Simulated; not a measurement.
## The substitutional impurity W_Al in AlN (P6_3mc) at charge −1

One charge state (−1) of a substitutional impurity in AlN (P6_3mc), run in a cell of 72 host atoms with 1 Al taken out and 1 W put in.

Calculated with an electronic-structure code; plane-wave PAW DFT, r2SCAN; relaxation and single points of a defect supercell at fixed charge in a uniform background.

### Step 1. The starting structure

The cell holds 72 atoms: 35 Al, 36 N and 1 W. Cell: a = 9.320 Å, b = 9.320 Å, c = 9.956 Å, α = 90.0°, β = 90.0°, γ = 120.0°. It derives from AlN (space group P6_3mc). Nearest the centre at fractional (0.444, 0.556, 0.500): W34 at 0.00 Å, N11 at 1.89 Å, N43 at 1.89 Å, N35 at 1.89 Å, N40 at 1.90 Å, Al9 at 3.07 Å, Al13 at 3.07 Å, Al41 at 3.07 Å. The cell carries charge −1.

As a file:

```xyz
72
Lattice="9.3196 0.0000 0.0000 -4.6598 8.0710 0.0000 0.0000 0.0000 9.9565" Properties=species:S:1:pos:R:3 pbc="T T T"
Al    1.5533    0.8968    2.4852
Al    0.0000    1.7936    4.9743
N     1.5533    0.8968    4.3848
N     0.0000    1.7936    1.8957
Al    1.5533    0.8968    7.4634
Al    0.0000    1.7936    9.9525
N     1.5533    0.8968    9.3631
N     0.0000    1.7936    6.8739
Al    0.0000    3.5871    2.4852
Al   -1.5533    4.4839    4.9743
N     0.0000    3.5871    4.3848
N    -1.5533    4.4839    1.8957
Al    0.0000    3.5871    7.4634
Al   -1.5533    4.4839    9.9525
N     0.0000    3.5871    9.3631
N    -1.5533    4.4839    6.8739
Al   -1.5533    6.2774    2.4852
Al   -3.1065    7.1742    4.9743
N    -1.5533    6.2774    4.3848
N    -3.1065    7.1742    1.8957
Al   -1.5533    6.2774    7.4634
Al   -3.1065    7.1742    9.9525
N    -1.5533    6.2774    9.3631
N    -3.1065    7.1742    6.8739
Al    4.6598    0.8968    2.4852
Al    3.1065    1.7936    4.9743
N     4.6598    0.8968    4.3848
N     3.1065    1.7936    1.8957
Al    4.6598    0.8968    7.4634
Al    3.1065    1.7936    9.9525
N     4.6598    0.8968    9.3631
N     3.1065    1.7936    6.8739
Al    3.1065    3.5871    2.4852
W     1.5533    4.4839    4.9743
N     3.1065    3.5871    4.3848
N     1.5533    4.4839    1.8957
Al    3.1065    3.5871    7.4634
Al    1.5533    4.4839    9.9525
N     3.1065    3.5871    9.3631
N     1.5533    4.4839    6.8739
Al    1.5533    6.2774    2.4852
Al    0.0000    7.1742    4.9743
N     1.5533    6.2774    4.3848
N     0.0000    7.1742    1.8957
Al    1.5533    6.2774    7.4634
Al    0.0000    7.1742    9.9525
N     1.5533    6.2774    9.3631
N     0.0000    7.1742    6.8739
Al    7.7663    0.8968    2.4852
Al    6.2130    1.7936    4.9743
N     7.7663    0.8968    4.3848
N     6.2130    1.7936    1.8957
Al    7.7663    0.8968    7.4634
Al    6.2130    1.7936    9.9525
N     7.7663    0.8968    9.3631
N     6.2130    1.7936    6.8739
Al    6.2130    3.5871    2.4852
Al    4.6598    4.4839    4.9743
N     6.2130    3.5871    4.3848
N     4.6598    4.4839    1.8957
Al    6.2130    3.5871    7.4634
Al    4.6598    4.4839    9.9525
N     6.2130    3.5871    9.3631
N     4.6598    4.4839    6.8739
Al    4.6598    6.2774    2.4852
Al    3.1065    7.1742    4.9743
N     4.6598    6.2774    4.3848
N     3.1065    7.1742    1.8957
Al    4.6598    6.2774    7.4634
Al    3.1065    7.1742    9.9525
N     4.6598    6.2774    9.3631
N     3.1065    7.1742    6.8739
```

Known beforehand: the electronic dielectric constant, (4.49, 4.49, 4.72), and the static one, (8.15, 8.15, 9.65), computed on the host (DFPT, PBEsol, on the r2SCAN cell), and a cell off the functional's own equilibrium shifts the ionic part.

The cell's shortest repeat is 9.3 Å.

Spin is on, and the cell's moment is fixed at 4 μB.

### Step 2. Relaxing the atoms, r2SCAN

Each atom starts 0.05 Å or so off its site in a random direction: a symmetric start keeps its symmetry, and would miss off-centre moves and Jahn–Teller distortions. Forces are taken at one point at (¼, ¼, ¼). The cell holds 1 electron more than the neutral one, with a uniform background that keeps it neutral on the whole. The moment is locked at 4 μB to get this spin state; other moments, where tried, are runs of their own.

File qm1_M4.relax/input.yaml:

```yaml
crystal:
  lattice:
    - [9.31956554, 9.0e-08, 0.0]
    - [-4.65978284, 8.07098046, 0.0]
    - [0.0, 0.0, 9.95647772]
  atoms:
    - { symbol: Al, position: [0.22222222, 0.11111111, 0.24960167] }
    - { symbol: Al, position: [0.11111111, 0.22222222, 0.49960167] }
    - { symbol: "N", position: [0.22222222, 0.11111111, 0.44039833] }
    - { symbol: "N", position: [0.11111111, 0.22222222, 0.19039833] }
    - { symbol: Al, position: [0.22222222, 0.11111111, 0.74960167] }
    - { symbol: Al, position: [0.11111111, 0.22222222, 0.99960167] }
    - { symbol: "N", position: [0.22222222, 0.11111111, 0.94039833] }
    - { symbol: "N", position: [0.11111111, 0.22222222, 0.69039833] }
    - { symbol: Al, position: [0.22222222, 0.44444444, 0.24960167] }
    - { symbol: Al, position: [0.11111111, 0.55555556, 0.49960167] }
    - { symbol: "N", position: [0.22222222, 0.44444444, 0.44039833] }
    - { symbol: "N", position: [0.11111111, 0.55555556, 0.19039833] }
    - { symbol: Al, position: [0.22222222, 0.44444444, 0.74960167] }
    - { symbol: Al, position: [0.11111111, 0.55555556, 0.99960167] }
    - { symbol: "N", position: [0.22222222, 0.44444444, 0.94039833] }
    - { symbol: "N", position: [0.11111111, 0.55555556, 0.69039833] }
    - { symbol: Al, position: [0.22222222, 0.77777778, 0.24960167] }
    - { symbol: Al, position: [0.11111111, 0.88888889, 0.49960167] }
    - { symbol: "N", position: [0.22222222, 0.77777778, 0.44039833] }
    - { symbol: "N", position: [0.11111111, 0.88888889, 0.19039833] }
    - { symbol: Al, position: [0.22222222, 0.77777778, 0.74960167] }
    - { symbol: Al, position: [0.11111111, 0.88888889, 0.99960167] }
    - { symbol: "N", position: [0.22222222, 0.77777778, 0.94039833] }
    - { symbol: "N", position: [0.11111111, 0.88888889, 0.69039833] }
    - { symbol: Al, position: [0.55555556, 0.11111111, 0.24960167] }
    - { symbol: Al, position: [0.44444444, 0.22222222, 0.49960167] }
    - { symbol: "N", position: [0.55555556, 0.11111111, 0.44039833] }
    - { symbol: "N", position: [0.44444444, 0.22222222, 0.19039833] }
    - { symbol: Al, position: [0.55555556, 0.11111111, 0.74960167] }
    - { symbol: Al, position: [0.44444444, 0.22222222, 0.99960167] }
    - { symbol: "N", position: [0.55555556, 0.11111111, 0.94039833] }
    - { symbol: "N", position: [0.44444444, 0.22222222, 0.69039833] }
    - { symbol: Al, position: [0.55555556, 0.44444444, 0.24960167] }
    - { symbol: W, position: [0.44444444, 0.55555556, 0.49960167], spin: 4.0 }
    - { symbol: "N", position: [0.55555556, 0.44444444, 0.44039833] }
    - { symbol: "N", position: [0.44444444, 0.55555556, 0.19039833] }
    - { symbol: Al, position: [0.55555556, 0.44444444, 0.74960167] }
    - { symbol: Al, position: [0.44444444, 0.55555556, 0.99960167] }
    - { symbol: "N", position: [0.55555556, 0.44444444, 0.94039833] }
    - { symbol: "N", position: [0.44444444, 0.55555556, 0.69039833] }
    - { symbol: Al, position: [0.55555556, 0.77777778, 0.24960167] }
    - { symbol: Al, position: [0.44444444, 0.88888889, 0.49960167] }
    - { symbol: "N", position: [0.55555556, 0.77777778, 0.44039833] }
    - { symbol: "N", position: [0.44444444, 0.88888889, 0.19039833] }
    - { symbol: Al, position: [0.55555556, 0.77777778, 0.74960167] }
    - { symbol: Al, position: [0.44444444, 0.88888889, 0.99960167] }
    - { symbol: "N", position: [0.55555556, 0.77777778, 0.94039833] }
    - { symbol: "N", position: [0.44444444, 0.88888889, 0.69039833] }
    - { symbol: Al, position: [0.88888889, 0.11111111, 0.24960167] }
    - { symbol: Al, position: [0.77777778, 0.22222222, 0.49960167] }
    - { symbol: "N", position: [0.88888889, 0.11111111, 0.44039833] }
    - { symbol: "N", position: [0.77777778, 0.22222222, 0.19039833] }
    - { symbol: Al, position: [0.88888889, 0.11111111, 0.74960167] }
    - { symbol: Al, position: [0.77777778, 0.22222222, 0.99960167] }
    - { symbol: "N", position: [0.88888889, 0.11111111, 0.94039833] }
    - { symbol: "N", position: [0.77777778, 0.22222222, 0.69039833] }
    - { symbol: Al, position: [0.88888889, 0.44444444, 0.24960167] }
    - { symbol: Al, position: [0.77777778, 0.55555556, 0.49960167] }
    - { symbol: "N", position: [0.88888889, 0.44444444, 0.44039833] }
    - { symbol: "N", position: [0.77777778, 0.55555556, 0.19039833] }
    - { symbol: Al, position: [0.88888889, 0.44444444, 0.74960167] }
    - { symbol: Al, position: [0.77777778, 0.55555556, 0.99960167] }
    - { symbol: "N", position: [0.88888889, 0.44444444, 0.94039833] }
    - { symbol: "N", position: [0.77777778, 0.55555556, 0.69039833] }
    - { symbol: Al, position: [0.88888889, 0.77777778, 0.24960167] }
    - { symbol: Al, position: [0.77777778, 0.88888889, 0.49960167] }
    - { symbol: "N", position: [0.88888889, 0.77777778, 0.44039833] }
    - { symbol: "N", position: [0.77777778, 0.88888889, 0.19039833] }
    - { symbol: Al, position: [0.88888889, 0.77777778, 0.74960167] }
    - { symbol: Al, position: [0.77777778, 0.88888889, 0.99960167] }
    - { symbol: "N", position: [0.88888889, 0.77777778, 0.94039833] }
    - { symbol: "N", position: [0.77777778, 0.88888889, 0.69039833] }
  host:
    repeats: [3, 3, 2]
    atoms:
      - { symbol: Al, position: [0.66666667, 0.33333333, 0.49920333] }
      - { symbol: Al, position: [0.33333333, 0.66666667, 0.99920333] }
      - { symbol: "N", position: [0.66666667, 0.33333333, 0.88079667] }
      - { symbol: "N", position: [0.33333333, 0.66666667, 0.38079667] }
total_charge: -1
basis:
  ecutwfc: 500
  xc_grid: 2
hamiltonian:
  xc: r2scan
  pseudopotentials: { kind: paw, paw: { folder: soft_1 } }
kpoints:
  mp_grid: { grid: [1, 1, 1], shift: [0.25, 0.25, 0.25] }
magnetization:
  spin_polarized: true
  initial_magnetization: 4
  spin_locking: { lock_magnetization: hard }
scf:
  occupations: { method: fixed }
  max_iter: 60
output:
  forces: true
  charged_corrections:
    epsilon: [4.49, 4.49, 4.72]
    static_epsilon: [8.15, 8.15, 9.65]
    defect_position: [0.444444, 0.555556, 0.499602]
relax:
  f_tol: 0.02
  max_steps: 80
  random_displacement: { amplitude: 0.05, seed: 3307 }
checkpoint:
  write: "../qm1_M4.relax.run"
  compress: false
  write_wavefunctions: true
  write_every: 100000
```

Started as:

```console
$ dft run input.yaml --threads 8 --pin off --max-ram 15073MiB --backend cpu --events-out ev --progress --plain --runs-dir out
```

Numbers of over 12 decimals in the logs are rounded to 6 here.

The program printed:

```text
[... repeated set-up lines and file paths are left out, and long positions are rounded to six places ...]
Warning: This run holds its total moment fixed (magnetization.spin_locking.lock_magnetization: hard) and mixes its density by anderson or broyden (scf.mixing.algorithm, typed or taken by auto). [...]
Engine: dft, aarch64-unknown-linux-gnu
Pseudopotentials: kind: paw
Pseudopotential: Al, paw, valence charge 3, recommended cutoff 500 eV (meta_gga), soft_1/Al.paw
Pseudopotential: N, paw, valence charge 5, recommended cutoff 500 eV (meta_gga), soft_1/N.paw
Pseudopotential: W, paw, valence charge 14, recommended cutoff 500 eV (meta_gga), soft_1/W.paw
Functional definition: r2SCAN
  parameter k0 = 0.174
  parameter k1 = 0.065
  parameter a1 = 4.9479
  exchange = r2scan_x(k0 = k0, k1 = k1, a1 = a1)
  correlation = r2scan_c
Crystal: 72 atoms, lattice volume = 748.907 Å³
Basis set: ecut = 500 eV, 18913 PW (Γ), exchange–correlation on 144×144×150 points (8 copies of the dense FFT grid, shifted against one another)
Bands: 224, of which v1, the nominal top of the filled ones, is band 150 counted from 1 (149 counted from 0)
Symmetry: 1 space group operations
k-points: 1
Non-local potential: Al, projectors of the file, l = 0: 2, l = 1: 2, l = 2: 1
Non-local potential: N, projectors of the file, l = 0: 2, l = 1: 2, l = 2: 1
Non-local potential: W, projectors of the file, l = 0: 3, l = 1: 2, l = 2: 2, l = 3: 1
PAW form: soft (Blöchl's): semilocal exchange-correlation on the pseudo side does not see the compensation charge
PAW frozen core: Al, regenerated for the run's functional (the file was generated under x = pbe(κ = 0.804, μ = 0.219515), c = pbe(β = 0.066725))
PAW frozen core: N, regenerated for the run's functional (the file was generated under x = pbe(κ = 0.804, μ = 0.219515), c = pbe(β = 0.066725))
PAW frozen core: W, regenerated for the run's functional (the file was generated under x = pbe(κ = 0.804, μ = 0.219515), c = pbe(β = 0.066725))
PAW one-centre angular grid: Al, 302 points (default); XC on 160 Gauss nodes
PAW one-centre angular grid: N, 302 points (default); XC on 160 Gauss nodes
PAW one-centre angular grid: W, 590 points (default); XC on 160 Gauss nodes
Initial density: superposition of atomic densities (chi_scale 0.1, normalization cell, long waves kept (reshape's long-wave potential 0.05 eV rms))
Starting moments: Σ|m| = 4 μB on 1 of 72 sites
Initial wavefunctions: pseudopotential atomic-orbital guess
Functional: x = r2scan, c = r2scan; τ floored in thin density (d = 2e-4 eV/Å³)
SCF iter   1: F=—  HF=-43293.873737 eV  |F-HF|=—  |Δ(HF+E_count)|=         —  Δρ=6.82e-2 (↑6.82e-2 ↓6.82e-2)  dr2=1.58e2  dr2_τ=4.95e0  dr2_m=2.56e0  M=4.000 μB ∫|m|=4.081 μB  β_m=1.20  ethr=3.10e-3  ⟨swp⟩=5.5  Hψ=1526  notcnv=0  defer=134
preconditioner: auto → Resta (q_TF=auto, 2.342 Å⁻¹)  ε∞=3.4  [insulator: Δε(μ)=0.191 eV  Ē_g=15.030 eV  n_scr=162 (ndim 8)  ℏωp=23.2 eV  f_vac=0.000  ε∞_Penn≈3.4]
spin=Collinear: Resta preconditioning applied to the charge; magnetization (m = ρ↑ − ρ↓) channel mixes plain (no charge-response kernel on spin).
SCF iter   2: F=—  HF=-43264.846652 eV  |F-HF|=—  |Δ(HF+E_count)|=    2.90e1  Δρ=3.43e-2 (↑3.43e-2 ↓3.42e-2)  dr2=4.29e1  dr2_τ=3.62e-1  dr2_m=2.75e-2  M=4.000 μB ∫|m|=4.123 μB  β_m=1.20  ethr=3.10e-3  ⟨swp⟩=3.0  Hψ=782  notcnv=0  defer=143  κ⁻¹=1.0e0(r=1)
SCF iter   3: F=—  HF=-43261.036849 eV  |F-HF|=—  |Δ(HF+E_count)|=    3.81e0  Δρ=1.76e-2 (↑1.76e-2 ↓1.76e-2)  dr2=5.98e0  dr2_τ=6.19e-2  dr2_m=2.68e-2  M=4.000 μB ∫|m|=4.158 μB  β_m=1.20  ethr=3.10e-3  ⟨swp⟩=2.5  Hψ=701  notcnv=0  defer=137  κ⁻¹=8.0e-2(r=2)
SCF iter   4: F=—  HF=-43261.660880 eV  |F-HF|=—  |Δ(HF+E_count)|=   6.24e-1  Δρ=1.19e-2 (↑1.19e-2 ↓1.19e-2)  dr2=2.10e0  dr2_τ=3.17e-2  dr2_m=2.18e-3  M=4.000 μB ∫|m|=4.156 μB  β_m=1.20  ethr=1.99e-3  ⟨swp⟩=2.5  Hψ=495  notcnv=0  defer=143  κ⁻¹=6.8e-3(r=3)
SCF iter   5: F=—  HF=-43261.855825 eV  |F-HF|=—  |Δ(HF+E_count)|=   1.95e-1  Δρ=1.72e-3 (↑1.71e-3 ↓1.72e-3)  dr2=5.41e-2  dr2_τ=1.31e-3  dr2_m=1.86e-3  M=4.000 μB ∫|m|=4.155 μB  β_m=1.20  ethr=7.01e-4  ⟨swp⟩=2.0  Hψ=322  notcnv=0  defer=141  κ⁻¹=8.6e-4(r=4)
SCF iter   6: F=—  HF=-43261.870795 eV  |F-HF|=—  |Δ(HF+E_count)|=   1.50e-2  Δρ=9.18e-4 (↑9.14e-4 ↓9.18e-4)  dr2=1.26e-2  dr2_τ=3.17e-4  dr2_m=1.12e-4  M=4.000 μB ∫|m|=4.148 μB  β_m=1.20  ethr=1.80e-5  ⟨swp⟩=2.5  Hψ=532  notcnv=0  defer=144  κ⁻¹=1.5e-4(r=5)
SCF iter   7: F=—  HF=-43261.872626 eV  |F-HF|=—  |Δ(HF+E_count)|=   1.83e-3  Δρ=5.32e-4 (↑5.27e-4 ↓5.32e-4)  dr2=4.10e-3  dr2_τ=7.97e-5  dr2_m=7.49e-6  M=4.000 μB ∫|m|=4.144 μB  β_m=1.20  ethr=4.20e-6  ⟨swp⟩=2.0  Hψ=618  notcnv=0  defer=144  κ⁻¹=1.3e-5(r=6)
SCF iter   8: F=—  HF=-43261.872944 eV  |F-HF|=—  |Δ(HF+E_count)|=   3.18e-4  Δρ=2.02e-4 (↑2.00e-4 ↓2.02e-4)  dr2=6.96e-4  dr2_τ=1.50e-5  dr2_m=9.08e-6  M=4.000 μB ∫|m|=4.144 μB  β_m=1.20  ethr=1.37e-6  ⟨swp⟩=2.0  Hψ=760  notcnv=0  defer=144  κ⁻¹=5.7e-6(r=7)
SCF iter   9: F=—  HF=-43261.873236 eV  |F-HF|=—  |Δ(HF+E_count)|=   2.92e-4  Δρ=5.29e-5 (↑5.29e-5 ↓5.22e-5)  dr2=7.60e-5  dr2_τ=1.02e-6  dr2_m=7.84e-7  M=4.000 μB ∫|m|=4.143 μB  β_m=1.20  ethr=2.32e-7  ⟨swp⟩=2.0  Hψ=617  notcnv=0  defer=144  κ⁻¹=7.3e-7(r=8)
[...]
relax step   9: F+E_penalty+E_count = -43266.45546824 eV  Δ(F+E_penalty+E_count) = -5.248e-4 eV  max|allowed force component| = 9.176e-3 eV/Å  Δτ_max = 0.0092 Å  (8 SCF iters, accepted)
NSCF: frozen V_eff on 1 k-points
the band table was solved once a step of the walk had ended and its energy, with any forces and stress, was formed, with the checks that follow a solve (2465 applications of the Hamiltonian). They found nothing against the state; [...]
iter 1 solved again at ethr=2.09e-11 eV; its pass at ethr=3.10e-3 eV (dr2=6.26e-8 eV) is discarded
SCF iter   1: F=—  HF=-43266.455468 eV  |F-HF|=—  |Δ(HF+E_count)|=         —  Δρ=1.88e-6 (↑1.87e-6 ↓1.88e-6)  dr2=6.25e-8  dr2_τ=1.04e-9  dr2_m=1.72e-9  M=4.000 μB ∫|m|=4.144 μB  β_m=1.20  ethr=2.09e-11  ⟨swp⟩=1.0  Hψ=1246  notcnv=0
SCF iter   2: F=-43266.455468 eV  HF=-43266.455468 eV  |F-HF|=1.70e-8  |Δ(HF+E_count)|=   1.89e-8  Δρ=1.35e-6 (↑1.35e-6 ↓1.34e-6)  dr2=3.34e-8  dr2_τ=4.02e-10  dr2_m=1.89e-10  M=4.000 μB ∫|m|=4.144 μB  ethr=2.08e-11  ⟨swp⟩=3.0  Hψ=911  notcnv=0
SCF 10 converged in 2 iterations: F = -43266.455468 eV  dr2 = 3.34e-8
NSCF: frozen V_eff on 1 k-points
the band table was solved once a step of the walk had ended and its energy, with any forces and stress, was formed, with the checks that follow a solve (1600 applications of the Hamiltonian). They found nothing against the state; [...]
SCF converged after 2 iterations
Stability not checked: this state was not tested for a lower state beside it, because the mixer in use, unlike msr1, does not test its closes by its own steps (another_mixer; see scf.mixing.algorithm and scf.lower_state_search)
Magnetization: 4.0000 μB (152.0000 up, 148.0000 down)
Absolute magnetization: 4.1488 μB (∫|ρ↑−ρ↓|, with the PAW one-centre terms)
Spin contamination: 0.0162 ħ² per cell (⟨S²⟩ above its minimum at these occupations)
Per-site moments (μB) at R_I (Å): [(0.000283598, 0.777333), (0.00961277, 0.760593), (0.019789, 0.771283), [... 69 left out ...]
Free energy (F): -43266.455468 eV
Harris-Foulkes:  -43266.455468 eV  (|F-HF|=1.70e-8)
Internal energy: -43266.455468 eV  (E = F + TS)
E sigma→0 (E₀):  -43266.455468 eV
Fermi energy:    10.584131 (↑ 10.584131, ↓ 6.967407) eV
--- Per-component energies (eV) ---
  E_band       = 222.261112
  E_kinetic    = 6107.323278
  E_local      = -8985.459709  (includes V_loc(G=0)·N_el)
  E_nonlocal   = 1541.827929
  E_hartree    = 3429.143464
  E_xc         = -3694.459415
  E_vxc        = -4483.807254  (∫ρ·V_xc dr)
  E_paw        = -29915.338363  (= ΣΔE_a)
  E_vpaw       = -1055.662440  (= ΣTr[D̂ρ^β])
  E_aug_tail   = 0.000400  (compensation charges beyond the density's cutoff)
  E_vtau       = 239.752275  (kinetic-family band-sum trace: ∫τ·v_τ [+ j·A + Jᵃ·Aᵃ] dr)
  E_ewald      = -11745.736782
  E_core_change = -3.756270  (= ΣΔE_core)
  E_smearing   = -0.000000  (= −TS)
  E_closure    = 0.000000  (closes the sum)
  E_deformation_potential = -17.553064  (in the stress; not in F)
  Σ components = -43266.455468   (vs F -43266.455468, Δ=0.00e0)
--- Forces (eV/Å), atoms counted from 1 ---
  atom   1  Al     0.00037606    -0.00135454     0.00031905
  atom   2  Al     0.00077576     0.00256245    -0.00001889
  [... 6 atoms left out ...]
  atom   9  Al    -0.00279490     0.00018966    -0.00051268
  [... 1 atom left out ...]
  atom  11  N     -0.00706974    -0.00278505     0.00150781
  [... 1 atom left out ...]
  atom  13  Al     0.00025758     0.00258223     0.00484213
  [... 20 atoms left out ...]
  atom  34  W     -0.00041854    -0.00909134     0.00617730
  atom  35  N      0.00010648     0.00253304    -0.00215871
  [... 1 atom left out ...]
  atom  37  Al     0.00059084     0.00183264     0.00122300
  [... 2 atoms left out ...]
  atom  40  N     -0.00407910    -0.00333518     0.00005468
  atom  41  Al    -0.00113367     0.00517392     0.00182364
  [... 1 atom left out ...]
  atom  43  N      0.00180298     0.00722273    -0.00634796
  [... 1 atom left out ...]
  atom  45  Al     0.00031606    -0.00547275    -0.00360569
  [... 27 atoms left out ...]
  max |Σ_I F_I| component: 3.54e-2 eV/Å
--- Charged-cell corrections in eV (Makov–Payne, q = -1.000 e, ε = [8.150, 8.150, 9.650]) ---
  F (periodic)     = -43266.455468  (uncorrected; the corrections below are reported, never added to it)
  E_corr1          = +0.262777  (monopole, q²α_M/2ε̄L, of the cell on which ε is isotropic)
  F Makov-Payne    = -43266.192691  (F + E_corr1; no measured alignment; for a localised charge, not one spread in a band: unchecked)
  no potential alignment in this run, which stands beside a crystal: run the host's input off dft write-host-input, and read the two finished runs by dft place-levels (neither reads a slab, a wire or a sheet, whose cell leaves a vacuum)
--- Band table (eV) ---
  k-point 0 ↑: bands = ["-66.0775", "-30.1147", "-30.0419", "-29.9077", [... 216 left out ...] "18.2349", "18.2553", "18.3219", "18.5296"]
  k-point 0 ↓: bands = ["-64.8952", "-28.6486", "-28.4432", "-27.9273", [... 216 left out ...] "18.2909", "18.3990", "18.4501", "18.6555"]
--- Relaxed structure (9 steps of the walk, 8 accepted, 0 SCFs on fresh bases) ---
  F+E_penalty+E_count = -43266.45546824 eV   max|allowed force component| = 9.176e-3 eV/Å
  atoms:
    - { symbol: Al, position: [0.221525, 0.110374, 0.248965] }
    - { symbol: Al, position: [0.114130, 0.222279, 0.501205] }
    [... 6 atoms left out ...]
    - { symbol: Al, position: [0.215517, 0.440673, 0.238872] }
    [... 1 atom left out ...]
    - { symbol: N, position: [0.188713, 0.426686, 0.422642] }
    [... 1 atom left out ...]
    - { symbol: Al, position: [0.222545, 0.444690, 0.749448] }
    [... 20 atoms left out ...]
    - { symbol: W, position: [0.417387, 0.544556, 0.504879] }
    - { symbol: N, position: [0.567295, 0.440923, 0.434138] }
    [... 1 atom left out ...]
    - { symbol: Al, position: [0.557046, 0.442741, 0.753325] }
    [... 2 atoms left out ...]
    - { symbol: N, position: [0.449666, 0.558041, 0.712390] }
    - { symbol: Al, position: [0.557918, 0.780248, 0.247847] }
    [... 1 atom left out ...]
    - { symbol: N, position: [0.568880, 0.794054, 0.434160] }
    [... 1 atom left out ...]
    - { symbol: Al, position: [0.557196, 0.781156, 0.753501] }
    [... 27 atoms left out ...]
```

The job ended after 2.5 min (8 threads of Arm Neoverse V1, shared host; peak memory 2.8 GiB).

[end of part 1 of 2]

[Logs are printed without paths, hosts, clocks, repeated set-up lines and the standing remarks that a program may print on its own settings, such as how far it seeks lower states.]

[Hosts, paths, dates, database ids (printed as entryN), source tags and the programs' standing remarks are cut or masked in the printed files.]

[A defect's name tells the site on which it was built; relaxed atoms can leave that site.]

[For some hosts the program warned that the k-mesh of the response run may be too coarse for force constants and the static dielectric constant; such warnings are not shown here.]
